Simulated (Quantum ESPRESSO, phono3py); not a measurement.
# SrCl2 (Fm-3m): thermal conductivity from displaced supercells, part 3 of 3

How well does the lattice of SrCl2 conduct heat, and how do the transport settings change the answer?

What experiment has found for this phase:
- thermal conductivity 2.3 W/m/K near room temperature (given in “Predicting the lattice thermal conductivity of solids by solving the Boltzmann transport equation: AFLOW - AAPL an automated, accurate and efficient framework”, 2017, arXiv:1611.05481)

Quantum ESPRESSO 7.5 and phono3py 4.10.0; DFT PBE, scalar-relativistic, plane waves, GBRV ultrasoft pseudopotentials (the session's first sound run).

So far, κ at 300 K (W/m/K): step 11 (relaxation-time solution, third order supercell 2×2×2, pair …) 2.02; step 23 (solver LBTE) 2.05; step 24 (solver RTA with coherences (SMM19)) 2.21; step 25 (delta function Gaussian, sigma 0.01 THz) 2.05; step 26 (delta function Gaussian, sigma 0.4 THz) 1.91.

### Step 28. Without the dipole term, third order supercell 2×2×2, pair cutoff 3.67 Å (continued)

W/m/K. Kappa, by row:

```
T (K)      xx      yy      zz  yz  xz  xy
  100   4.821   4.821   4.821   0   0   0
  300   1.626   1.626   1.626   0   0   0
  600  0.8178  0.8178  0.8178   0   0   0
```

κ at 300 K goes from 2.02 to 1.63 W/(m K). Only the interpolation between the solved wavevectors changes, and the fewer these are, the more it matters.

### Step 29. A changed mass, third order supercell 2×2×2, pair cutoff 3.67 Å

Changing one mass at fixed force constants separates the effect of mass from that of bonding.

Input file phono3py.yaml:

```yaml
phono3py:
  version: "4.10.0"
  frequency_unit_conversion_factor: 15.633302
  symmetry_tolerance: 1.00000e-05

physical_unit:
  atomic_mass: "AMU"
  length: "angstrom"
  force: "eV/angstrom"

space_group:
  type: "Fm-3m"
  number: 225
  Hall_symbol: "-F 4 2 3"

primitive_matrix:
- [  1.000000000000000,  0.000000000000000,  0.000000000000000 ]
- [  0.000000000000000,  1.000000000000000,  0.000000000000000 ]
- [  0.000000000000000,  0.000000000000000,  1.000000000000000 ]

supercell_matrix:
- [   2,   0,   0 ]
- [   0,   2,   0 ]
- [   0,   0,   2 ]

# [primitive_cell block left out]
unit_cell:
  lattice:
  - [     0.000000000000000,     3.519622875000001,     3.519622875000001 ] # a
  - [     3.519622875000002,     0.000000000000000,     3.519622875000000 ] # b
  - [     3.519622875000002,     3.519622875000000,     0.000000000000000 ] # c
  points:
  - symbol: Sr # 1
    coordinates: [  0.000000000000000,  0.000000000000000,  0.000000000000000 ]
    mass: 87.620000
    reduced_to: 1
  - symbol: Cl # 2
    coordinates: [  0.250000000000000,  0.250000000000000,  0.250000000000000 ]
    mass: 35.453000
    reduced_to: 2
  - symbol: Cl # 3
    coordinates: [  0.750000000000000,  0.750000000000000,  0.750000000000000 ]
    mass: 35.453000
    reduced_to: 3

# [supercell block left out]
phonon_supercell_matrix:
- [   2,   0,   0 ]
- [   0,   2,   0 ]
- [   0,   0,   2 ]

# [phonon_primitive_cell block left out]
# [phonon_supercell block left out]
nac:
  born_effective_charge:
  - # 1 (Sr)
    - [  2.497200000000000,  0.000000000000000,  0.000000000000000 ]
    - [  0.000000000000000,  2.497200000000000,  0.000000000000000 ]
    - [  0.000000000000000,  0.000000000000000,  2.497200000000000 ]
  - # 2 (Cl)
    - [ -1.248600000000000,  0.000000000000000,  0.000000000000000 ]
    - [  0.000000000000000, -1.248600000000000,  0.000000000000000 ]
    - [  0.000000000000000,  0.000000000000000, -1.248600000000000 ]
  - # 3 (Cl)
    - [ -1.248600000000000,  0.000000000000000,  0.000000000000000 ]
    - [  0.000000000000000, -1.248600000000000,  0.000000000000000 ]
    - [  0.000000000000000,  0.000000000000000, -1.248600000000000 ]
  dielectric_constant:
    - [  2.879700000000000,  0.000000000000000,  0.000000000000000 ]
    - [  0.000000000000000,  2.879700000000000,  0.000000000000000 ]
    - [  0.000000000000000,  0.000000000000000,  2.879700000000000 ]
  unit_conversion_factor: 14.399652
```

The run is started by

```sh
phono3py phono3py.yaml --mesh 15 15 15 --br --mass 70.096 35.453 35.453 --ts 100 300 600
```

It took 3.7 s on 8 threads of Arm Neoverse V2, shared host.

Numbers from this step:

* κ at 300 K: 2.21 W/m/K
* κ xx, yy, zz at 300 K: 2.21, 2.21, 2.21 W/m/K

W/m/K. Kappa, by row:

```
T (K)     xx     yy     zz  yz  xz  xy
  100  6.714  6.714  6.714   0   0   0
  300   2.21   2.21   2.21   0   0   0
  600  1.106  1.106  1.106   0   0   0
```

Without isotope scattering in either run, κ at 300 K goes from 2.03 to 2.21 W/(m K).

### Step 30. Mass disorder, third order supercell 2×2×2, pair cutoff 3.67 Å

A typed mass variance takes the place of the natural one on the sites of one element, as a model of more or less disorder.

phono3py.yaml is that of step 29.

The run is started by

```sh
phono3py phono3py.yaml --mesh 15 15 15 --br --isotope --mv 6.1e-05 0.1 0.1 --ts 100 150 200 300 400 500 600 800
```

It took 5 s on 8 threads; 33 s of CPU time.

Numbers from this step:

```yaml
kappa_at_300_k: 1.293 W/m/K
kappa_xx_yy_zz_at_300_k: 1.293, 1.293, 1.293 W/m/K
```

W/m/K. Kappa, by row:

```
T (K)      xx      yy      zz  yz  xz  xy
  100   3.137   3.137   3.137   0   0   0
  150   2.241   2.241   2.241   0   0   0
  200   1.782   1.782   1.782   0   0   0
  300   1.293   1.293   1.293   0   0   0
  400   1.029   1.029   1.029   0   0   0
  500  0.8592  0.8592  0.8592   0   0   0
  600  0.7405  0.7405  0.7405   0   0   0
  800  0.5836  0.5836  0.5836   0   0   0
```

κ at 300 K goes from 2.02 in the base run to 1.29 W/(m K).

### Step 31. An input with a fault, third order supercell 2×2×2, pair cutoff 3.67 Å

This input was changed on purpose, to see how the program answers.

phono3py.yaml is that of step 30.

The run is started by

```sh
phono3py phono3py.yaml --mesh 7 7 7 --br --sigma 0.001 --ts 300
```

The job ended after 0.52 s (8 threads; 0.75 s of CPU time).

The run finished. A setting was moved off its sound value on purpose, so it serves as a test and not as the result.

The fault put into the input: a Gaussian far narrower than the mesh, no isotopes, with which κ at 300 K comes out at 3.4e6 W/(m K).

### Step 32. Results

| Quantity | Value |
| --- | --- |
| κ at 300 K, RTA, natural isotopes, mesh 15×15×15 | 2.02 W/m/K |
| κ at 300 K, RTA, pure, mesh 15×15×15 | 2.03 W/m/K |
| κ at 300 K, LBTE, mesh 15×15×15 | 2.05 W/m/K |
| κ at 300 K, with coherences, mesh 15×15×15 | 2.21 W/m/K |
| κ at 300 K, no dipole term, mesh 15×15×15 | 1.63 W/m/K |

In words: On these constants κ of SrCl2 at 300 K is 2.02 W/(m K) in the base run, by relaxation time; smearing and coherences move that between 1.91 and 2.21. The full solution gives 2.05 W/(m K) (phono3py, mesh 15×15×15). The last step of the mesh series (23 to 29) moves κ at 300 K by +1.9 %, while the coarsest mesh gives 38 % of the densest value. Normal processes make 46 % of the three-phonon scattering at 300 K, weighting modes by their heat capacity. A boundary length of 1 µm leaves 98 % of κ at 300 K. A boundary length of 100 µm leaves 100 % of κ at 300 K. Scaling the mass of Sr by 0.8 at fixed force constants, a model exercise, multiplies the isotope-free κ by 1.09. A mass variance of 0.1 on the Cl sites, typed in place of the natural one, gives 64 % of the base value. A measured thermal conductivity near room temperature is 2.3 W/m/K (arXiv:1611.05481); the calculated 2.05 W/m/K differs by -11 %. The relaxed cell is 3 % larger in volume than the database cell, which softens most phonons and usually lowers κ; no run here tested that. Missing scattering can't explain a value that is too low; the supercell, the cutoff, the meshes, the functional and the use of 0 K frequencies can.

[Logs are printed without paths, hosts, clocks, repeated set-up lines and the standing remarks that a program may print on its own settings, such as how far it seeks lower states.]

[Hosts, paths, dates, database ids (printed as entryN), source tags and the programs' standing remarks are cut or masked in the printed files.]

[A step with changed settings may run another functional than the one named; its input shows which.]

[Of the runs on displaced cells, only some may be shown.]
